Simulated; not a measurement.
# Bands by layer and vacuum level of monolayer CrO2, part 2 of 3

Aim: the bands that angle-resolved photoemission would see on monolayer CrO2, and the vacuum level.

DFT, LDA+U, plane-wave PAW, default files, scalar-relativistic.

So far, work function, upper face (eV): step 3 (relaxation) 7.64.

### Step 4. Bands by layer (continued)

From the Fermi level. Table of planar mean, electrostatic potential by z:

z (Å), planar mean, electrostatic potential (eV) and a bar from the least value:
```
        0        7.6 ##############################
        1        7.6 ##############################
        2        7.6 ##############################
        3        7.6 ##############################
        4        7.6 ##############################
        5        7.6 ##############################
        6        7.6 ##############################
        7        3.5 ########################
        8      -12.3 
        9      -11.9 #
       10        4.8 ##########################
       11        7.6 ##############################
       12        7.6 ##############################
       13        7.6 ##############################
       14        7.6 ##############################
       15        7.6 ##############################
       16        7.6 ##############################
```

The intensity has structure finer than the step of the table below, so its rows give means over 1 eV, whole bins alone (the curve runs from -20.7 to 1.43 eV). Peaks (eV: height): O K -4.4: 93.5, -2.9: 99.9, -1.3: 92.7; O K, E along x -4.4: 107, -2.9: 103; O K, E along y -4.5: 106, -2.9: 102; O K, E along z -4.3: 70.4, -2.8: 95.2, -1.2: 142; Cr L-alpha -17.0: 23.8, -4.9: 99.8, -3.1: 97.5, -0.7: 93.1.

Shapes are the site's partial DOS without matrix elements, which overweights lines from ligand s bands. Intensity against emission energy less the core level's binding energy, zero at the Fermi level; means over each step; values in % of the unpolarised maximum:

| emission energy less the core level's binding energy (eV) | O K | O K, E along x | O K, E along y | O K, E along z | Cr L-alpha |
| --- | --- | --- | --- | --- | --- |
| -20 | 0.134 | 0.0941 | 0.0952 | 0.213 | 0.829 |
| -19 | 0.391 | 0.168 | 0.173 | 0.832 | 2.17 |
| -18 | 0.972 | 0.454 | 0.479 | 1.98 | 7.83 |
| -17 | 1.01 | 0.544 | 0.568 | 1.91 | 20.6 |
| -16 | 0.307 | 0.216 | 0.218 | 0.488 | 7.09 |
| -15 | 0.193 | 0.177 | 0.177 | 0.225 | 1.71 |
| -14 | 0.198 | 0.199 | 0.198 | 0.196 | 0.929 |
| -13 | 0.230 | 0.241 | 0.240 | 0.210 | 0.741 |
| -12 | 0.286 | 0.305 | 0.304 | 0.248 | 0.737 |
| -11 | 0.374 | 0.405 | 0.403 | 0.314 | 0.854 |
| -10 | 0.521 | 0.571 | 0.568 | 0.425 | 1.12 |
| -9 | 0.799 | 0.885 | 0.881 | 0.632 | 1.70 |
| -8 | 1.49 | 1.67 | 1.68 | 1.13 | 3.36 |
| -7 | 6.79 | 7.70 | 7.91 | 4.76 | 16.1 |
| -6 | 28.8 | 34.0 | 32.5 | 20.0 | 58.0 |
| -5 | 73.8 | 83.7 | 86.6 | 51.1 | 90.7 |
| -4 | 83.1 | 97.9 | 92.4 | 59.0 | 80.3 |
| -3 | 85.1 | 90.0 | 88.2 | 77.1 | 88.9 |
| -2 | 65.7 | 60.1 | 65.4 | 71.8 | 65.2 |
| -1 | 73.2 | 53.6 | 55.0 | 111 | 90.6 |
| 0 | 19.3 | 12.5 | 11.9 | 32.6 | 43.3 |

Sums over each group's atoms; left-over states aren't shared out by site. Site centres, by row:

| group | element | shell | occupied states | centre of occupied part (eV) | centre up to the window's top (eV) |
| --- | --- | --- | --- | --- | --- |
| layer 1 | O | 2s | 1.767 | -16.48 | -14.88 |
| layer 1 | O | 2p | 4.776 | -3.259 | -2.083 |
| layer 2 | Cr | 4s | 0.3729 | -13 | -4.804 |
| layer 2 | Cr | 3d | 4.314 | -4.222 | 0.1982 |
| layer 3 | O | 2s | 1.767 | -16.48 | -14.88 |
| layer 3 | O | 2p | 4.776 | -3.259 | -2.083 |

Window up to 8.7 eV. Shell moments, by row:

| element | shell | occupied states an atom | centre of occupied part (eV) | rms width of occupied part (eV) | centre up to the window's top (eV) | rms width up to the window's top (eV) |
| --- | --- | --- | --- | --- | --- | --- |
| O | 2s | 1.767 | -16.48 | 3.073 | -14.88 | 6.378 |
| O | 2p | 4.776 | -3.259 | 1.953 | -2.083 | 3.177 |
| Cr | 4s | 0.3729 | -13 | 6.973 | -4.804 | 11.33 |
| Cr | 4p* | 0.2212 | -5.258 | 5.483 | 5.438 | 5.235 |
| Cr | 3d | 4.314 | -4.222 | 3.997 | 0.1982 | 4.826 |

The spectra weight each projected shell by its atomic cross section (Dirac–Hartree–Slater) and angular factor, for unpolarised light with the analyser at 54.7° from the beam. Broadening, on top of any smearing of the DOS itself: a Gaussian of 0.2 eV and a Lorentzian of 0.1 eV plus 0.03 times the binding energy (full widths), Fermi edge at 20 K. Each atom is damped by exp[−depth/(λ cos θ)], θ = 45° from the normal, λ from the universal curve. Curves are cut 10 eV under the photon energy, above any shell that the free atom's threshold puts out of reach, or at the lower edge of the window: 20.7 eV at 60 eV, 20.7 eV at 150 eV, 20.7 eV at 1486.7 eV and 20.7 eV at 5414.7 eV. A star in tables and legends marks shells that hold the states left over by the projection (0.7 % of the filled ones), a stand-in for orbitals that the files don't project on. Dipole terms alone, which is rough above 3 keV; no background, satellites or final-state effects.

How the area divides among the shells (%):

| shell | 60 eV | 150 eV | 1486.7 eV | 5414.7 eV |
| --- | --- | --- | --- | --- |
| O 2s | 9.7 | 21.4 | 69.8 | 86.8 |
| O 2p | 57.7 | 38.7 | 12.7 | 4.4 |
| Cr 4s | 0.1 | 0.2 | 1.6 | 4.5 |
| Cr 3d | 32.5 | 39.7 | 15.7 | 4.1 |

Cross sections used, in Mb an electron:

| shell | 60 eV | 150 eV | 1486.7 eV | 5414.7 eV |
| --- | --- | --- | --- | --- |
| O 2s | 0.41 | 0.15 | 9.4e-4 | 2.4e-5 |
| O 2p | 0.89 | 0.098 | 6.3e-5 | 4.6e-7 |
| Cr 4s | 0.030 | 0.010 | 2.0e-4 | 1.2e-5 |
| Cr 3d | 1.2 | 0.23 | 1.7e-4 | 9.3e-7 |

Regions along c: top from 9.9 to 13.4 Å, middle from 7.2 to 9.7 Å.

States with weight above 0.08 nearest the zero at S of the zone, within the window kept, -6.8 to 3.1 eV (levels that the program groups as degenerate share a row):

| E (eV) | weight, total | weight, top | weight, middle | spin |
| --- | --- | --- | --- | --- |
| -3.31 | 1.00 | 0.05 | 0.79 | up |
| -2.87 | 1.00 | 0.02 | 0.89 | down |
| -2.74 | 1.00 | 0.02 | 0.90 | up |
| -2.55 | 1.00 | 0.07 | 0.70 | down |
| -1.73 | 1.00 | 0.00 | 0.98 | up |
| -1.68 | 1.00 | 0.07 | 0.69 | down |
| -1.35 | 1.00 | 0.07 | 0.68 | up |
| -0.84 | 1.00 | 0.01 | 0.95 | up |
| -0.09 | 1.00 | 0.03 | 0.88 | up |
| 3.08 | 1.00 | 0.02 | 0.93 | down |

States with weight above 0.08 nearest the zero at Γ of the zone, within the window kept, -6.8 to 3.1 eV (levels that the program groups as degenerate share a row):

| E (eV) | weight, total | weight, top | weight, middle | spin |
| --- | --- | --- | --- | --- |
| -2.03 | 1.00 | 0.00 | 0.99 | up |
| -1.81 | 1.00 | 0.00 | 0.98 | up |
| -1.79 | 1.00 | 0.10 | 0.66 | down |
| -1.45 | 1.00 | 0.09 | 0.67 | up |
| -1.33 | 1.00 | 0.02 | 0.87 | down |
| -1.17 | 1.00 | 0.01 | 0.89 | down |
| -1.07 | 1.00 | 0.03 | 0.86 | up |
| -0.92 | 1.00 | 0.02 | 0.89 | up |
| 0.90 | 1.00 | 0.04 | 0.83 | up |
| 2.59 | 1.00 | 0.00 | 0.98 | down |

States with weight above 0.08 nearest the zero at N of the zone, within the window kept, -6.8 to 3.1 eV (levels that the program groups as degenerate share a row):

| E (eV) | weight, total | weight, top | weight, middle | spin |
| --- | --- | --- | --- | --- |
| -3.28 | 1.00 | 0.05 | 0.79 | up |
| -2.54 | 1.00 | 0.01 | 0.90 | down |
| -2.40 | 1.00 | 0.07 | 0.71 | down |
| -2.38 | 1.00 | 0.01 | 0.90 | up |
| -1.78 | 1.00 | 0.07 | 0.69 | down |
| -1.54 | 1.00 | 0.00 | 1.00 | up |
| -1.46 | 1.00 | 0.07 | 0.68 | up |
| -1.30 | 1.00 | 0.00 | 0.98 | up |
| 0.08 | 1.00 | 0.03 | 0.85 | up |
| 2.87 | 1.00 | 0.02 | 0.91 | down |

States with weight above 0.08 nearest the zero at P of the zone, within the window kept, -6.8 to 3.1 eV (levels that the program groups as degenerate share a row):

| E (eV) | weight, total | weight, top | weight, middle | spin |
| --- | --- | --- | --- | --- |
| -3.28 | 1.00 | 0.05 | 0.79 | up |
| -2.54 | 1.00 | 0.01 | 0.90 | down |
| -2.40 | 1.00 | 0.07 | 0.71 | down |
| -2.38 | 1.00 | 0.01 | 0.90 | up |
| -1.78 | 1.00 | 0.07 | 0.69 | down |
| -1.54 | 1.00 | 0.00 | 1.00 | up |
| -1.46 | 1.00 | 0.07 | 0.68 | up |
| -1.30 | 1.00 | 0.00 | 0.98 | up |
| 0.08 | 1.00 | 0.03 | 0.85 | up |
| 2.87 | 1.00 | 0.02 | 0.91 | down |

The largest force component on a free atom is 0.038 eV/Å, a little over the usual target of 0.03 eV/Å. At the Fermi level the DOS is 1.23 states/eV a cell, and on the broadened curves O 2p holds 50 % of the total there.

### Step 5. Core levels by total-energy differences

System of this step: CrO2. The cell holds 12 atoms: 8 O and 4 Cr. Cell: a = 5.960 Å, b = 5.960 Å, c = 16.925 Å, α = 90.0°, β = 90.0°, γ = 57.4°. It derives from CrO2. How the cell was made: sheets cut from a layered crystal; 1 sheet. Regions: L1, 4 atoms (4 O); L2, 4 atoms (4 Cr); L3, 4 atoms (4 O). Vacuum lies along c.

Core levels are what XPS measures. Each chosen atom gets a core hole in a self-consistent pass of its own, in a cell repeated 2×2×1 to part the hole from its images.

Contents of input.yaml:

```yaml
crystal:
  lattice:
    - [5.9601022216, 3.0e-10, 0.0]
    - [3.20817216, 5.0229921245, 0.0]
    - [0.0, 0.0, 16.9246448606]
  atoms:
    - { symbol: O, position: [0.1669899124, 0.1669899124, 0.5520206408] }
    - { symbol: O, position: [0.1669899124, 0.6669899124, 0.5520206408] }
    - { symbol: O, position: [0.6669899124, 0.1669899124, 0.5520206408] }
    - { symbol: O, position: [0.6669899124, 0.6669899124, 0.5520206408] }
    - { symbol: Cr, position: [0.0, 0.0, 0.5], spin: 3.0 }
    - { symbol: Cr, position: [0.0, 0.5, 0.5], spin: 3.0 }
    - { symbol: Cr, position: [0.5, 0.0, 0.5], spin: 3.0 }
    - { symbol: Cr, position: [0.5, 0.5, 0.5], spin: 3.0 }
    - { symbol: O, position: [0.3330100876, 0.3330100876, 0.4479793592] }
    - { symbol: O, position: [0.3330100876, 0.8330100876, 0.4479793592] }
    - { symbol: O, position: [0.8330100876, 0.3330100876, 0.4479793592] }
    - { symbol: O, position: [0.8330100876, 0.8330100876, 0.4479793592] }
magnetization:
  spin_polarized: true
kpoints:
  mp_grid: { grid: [8, 8, 1] }
scf:
  occupations: { method: fermi_dirac, width: 0.05 }
  n_extra_bands: 8
hamiltonian:
  xc: lda
  pseudopotentials: { kind: paw }
  hubbard: [{ species: Cr, l: d, u_eff: 3.7 }]
output:
  forces: true
  write_potential: true
  volumetric_format: []
  core_levels: { shells: { O: "1s", Cr: "2p" }, counted_from: fermi_level }
```

Started as:

```
dft run input.yaml --threads 2 --pin off --max-ram 4096MiB --backend cpu --events-out ev --progress --plain --runs-dir out
```

It took 43 min on 2 threads of Arm Neoverse N1, shared host; peak memory 3.4 GiB.

The run was cut off at the time limit after its SCF loop had closed; no result of it is taken.

The program's message: “Error: SIGTERM received: cancelled by the caller after 44 completed SCF iterations, in an analysis behind the self-consistent cycle: that cycle's result was reported, and what else the deck asks for b …”

### Step 6. Density and potential on the grid

System of this step: CrO2. The cell holds 3 atoms: 2 O and 1 Cr. Cell: a = 2.980 Å, b = 2.980 Å, c = 16.925 Å, α = 90.0°, β = 90.0°, γ = 57.4°. It derives from CrO2. How the cell was made: sheets cut from a layered crystal; 1 sheet. Regions: L1, 1 atom (1 O); L2, 1 atom (1 Cr); L3, 1 atom (1 O). Vacuum lies along c.

The density, the localisation function and the potential are written on the grid, to look at the bonding.

input.yaml, the sections that differ from step 5:

```yaml
crystal:
  lattice:
    - [2.9800511108, 1.0e-10, 0.0]
    - [1.60408608, 2.5114960623, 0.0]
    - [0.0, 0.0, 16.9246448606]
  atoms:
    - { symbol: O, position: [0.3339798247, 0.3339798247, 0.5520206408] }
    - { symbol: Cr, position: [0.0, 0.0, 0.5], spin: 3.0 }
    - { symbol: O, position: [0.6660201753, 0.6660201753, 0.4479793592] }
kpoints:
  mp_grid: { grid: [14, 14, 1] }
output:
  forces: true
  write_density: true
  write_potential: true
  elf: true
  volumetric_format: npy
# magnetization, scf, hamiltonian: as in step 5
```

Elapsed: 2.3 min, on 2 threads; peak memory 1.2 GiB; 4.2 min of CPU time.

Spin density in the ca plane at fractional y = 0.000, with atoms of Cr within 0.2 Å of it.

Ten even steps from '0' (0.0 e/Å³) to '9' (3.2 e/Å³), each cell a mean:
```
00000000000000000000156200000000000000000000
00000000000000000000011000000000000000000000
00000000000000000000000000000000000000000000
00000000000000000000000000000000000000000000
00000000000000000000000000000000000000000000
00000000000000000000000000000000000000000000
00000000000000000000024100000000000000000000
00000000000000000000279410000000000000000000
```
Columns run along c (16.9 Å), rows up along a (3.0 Å). Atoms in or near the plane, at fractional coordinates: Cr at (0.50, 0.00).

Electrostatic potential energy in the ca plane at fractional y = 0.000, with atoms of Cr within 0.2 Å of it. With pseudopotentials it is smooth inside the atoms' cores, unlike the true potential.

Ten even steps from '0' (-35 eV) to '9' (4 eV), each cell a mean:
```
99999999999999999997100048999999999999999999
99999999999999999998510268999999999999999999
99999999999999999998766789999999999999999999
99999999999999999998888889999999999999999999
99999999999999999998877789999999999999999999
99999999999999999998643579999999999999999999
99999999999999999997200058999999999999999999
99999999999999999986000038999999999999999999
```
Columns run along c (16.9 Å; values clipped at the 3rd and 97th percentile), rows up along a (3.0 Å). Atoms in or near the plane, at fractional coordinates: Cr at (0.50, 0.00).

ELF in the ca plane at fractional y = 0.000, with atoms of Cr within 0.2 Å of it. It is the smooth field of the valence electrons, not physical close to the nuclei.

Ten even steps from '0' (0.00) to '9' (0.92), each cell a mean:
```
00000000000000000001489620000000000000000000
00000000000000000011145212100000000000000000
00000000000000000245311255310000000000000000
00000000000000001367621477520000000000000000
00000000000000001356521366410000000000000000
00000000000000000134222123200000000000000000
00000000000000000011267511000000000000000000
00000000000000000001599830000000000000000000
```
Columns run along c (16.9 Å), rows up along a (3.0 Å). Atoms in or near the plane, at fractional coordinates: Cr at (0.50, 0.00).

### Step 7. Constant-energy maps

Analysers record intensity over the zone at fixed energy, so the same weights are taken on a square grid of wave vectors.

input.yaml, the sections that differ from step 6:

```yaml
output:
  forces: true
  write_potential: true
  volumetric_format: []
  eigenstates:
    kpoints:
      - [0.2643764, -0.0159286, 0.0]
      - [0.3563294, 0.0335673, 0.0]
      - [0.4482823, 0.0830632, 0.0]
      - [-0.4597647, 0.1325592, 0.0]
      - [-0.3678118, 0.1820551, 0.0]
      - [-0.2758588, 0.2315511, 0.0]
      # [... 137 more points ...]
      - [-0.0919529, -0.0494959, 0.0]
      - [0.0, 0.0, 0.0]
    e_range: [-3.0, 1.5]
    unfold:
      supercell_matrix: [[1, 0, 0], [0, 1, 0], [0, 0, 1]]
      layers:
        axis: 3
        edges: [0.206799, 0.413598, 0.428369, 0.571631, 0.586402, 0.793201]
# crystal, magnetization, kpoints, scf, hamiltonian: as in step 6
```

Wall time 2.8 min (2 threads); peak memory 1.2 GiB; 5.2 min of CPU time.

A(k, E = +0.00 eV), top over kx and ky. Zero: Fermi level; centre [0, 0, 0]; axes [1, 0, 0], [0, 1, 0].

Values in eV⁻¹, 12 rows by 16 columns, each cell a mean:
```
0.025 0.027 0.008 0.006 0.008 0.009 0.019 0.059 0.077 0.033 0.012 0.021 0.024 0.019 0.018 0.055
0.031 0.028 0.007 0.012 0.028 0.025 0.063 0.092 0.088 0.060 0.021 0.023 0.011 0.007 0.031 0.035
0.055 0.033 0.029 0.034 0.021 0.012 0.031 0.084 0.067 0.015 0.008 0.007 0.007 0.011 0.027 0.021
0.054 0.078 0.094 0.089 0.099 0.068 0.049 0.057 0.027 0.046 0.028 0.014 0.031 0.042 0.033 0.019
0.009 0.025 0.044 0.036 0.061 0.076 0.052 0.022 0.012 0.030 0.027 0.033 0.036 0.025 0.012 0.010
0.024 0.034 0.008 0.010 0.027 0.029 0.005 0.003 0.003 0.005 0.027 0.027 0.011 0.006 0.009 0.010
0.010 0.009 0.006 0.011 0.027 0.027 0.005 0.003 0.003 0.005 0.029 0.027 0.010 0.008 0.034 0.024
0.010 0.012 0.025 0.036 0.033 0.027 0.030 0.012 0.022 0.052 0.076 0.061 0.036 0.044 0.025 0.009
0.019 0.033 0.042 0.031 0.014 0.028 0.046 0.027 0.057 0.049 0.068 0.099 0.089 0.094 0.078 0.054
0.021 0.027 0.011 0.007 0.007 0.008 0.015 0.067 0.084 0.031 0.012 0.021 0.034 0.029 0.033 0.055
0.035 0.031 0.007 0.011 0.023 0.021 0.060 0.088 0.092 0.063 0.025 0.028 0.012 0.007 0.028 0.031
0.055 0.018 0.019 0.024 0.021 0.012 0.033 0.077 0.059 0.019 0.009 0.008 0.006 0.008 0.027 0.025
```
Columns: kx (Å⁻¹) from -1.55 to 1.55; rows upwards: ky (Å⁻¹) from -1.55 to 1.55.

A(k, E = -0.50 eV), top over kx and ky. Zero: Fermi level; centre [0, 0, 0]; axes [1, 0, 0], [0, 1, 0].

Ten even steps from '_' (0.004 eV⁻¹) to '@' (0.455 eV⁻¹):
```
____..____==----________::__--__..
____..==____::______..____....__::
--__....____::______::____--..____
::__--..::____....==----..__::____
______________________==______::__
________________..++______________
__::..::__..____==______==______::
____..::__--@@______==________..--
____--::__________________::--____
--..________==______@@--__::..____
::______==______==____..__::..::__
______________++..________________
__::______==______________________
____::__..----==....____::..--__::
____..--____::______::____....__--
::__....____..______::____==..____
..__--__::________----==____..____
```
Columns: kx (Å⁻¹) from -1.55 to 1.55; rows upwards: ky (Å⁻¹) from -1.55 to 1.55.

Levels are drawn here with a half width of 0.05 eV, so heights of A(k,E) don't compare between steps with other widths.

In the map at +0.00 eV the intensity peaks 0.82 Å⁻¹ from the map's centre (the map runs past the first zone), and 15 % of the points pass 30 % of that peak; the grid step of 0.19 Å⁻¹ is coarse against sharp contours.

(Continued in part 3 of 3.)

[Logs are printed without paths, hosts, clocks, repeated set-up lines and the standing remarks that a program may print on its own settings, such as how far it seeks lower states.]

[Hosts, paths, dates, database ids (printed as entryN), source tags and the programs' standing remarks are cut or masked in the printed files.]

[Maps of the electrostatic potential energy from the program leave out the sawtooth potential of an applied field or a dipole correction, so their vacuum need not be flat; work functions include it.]
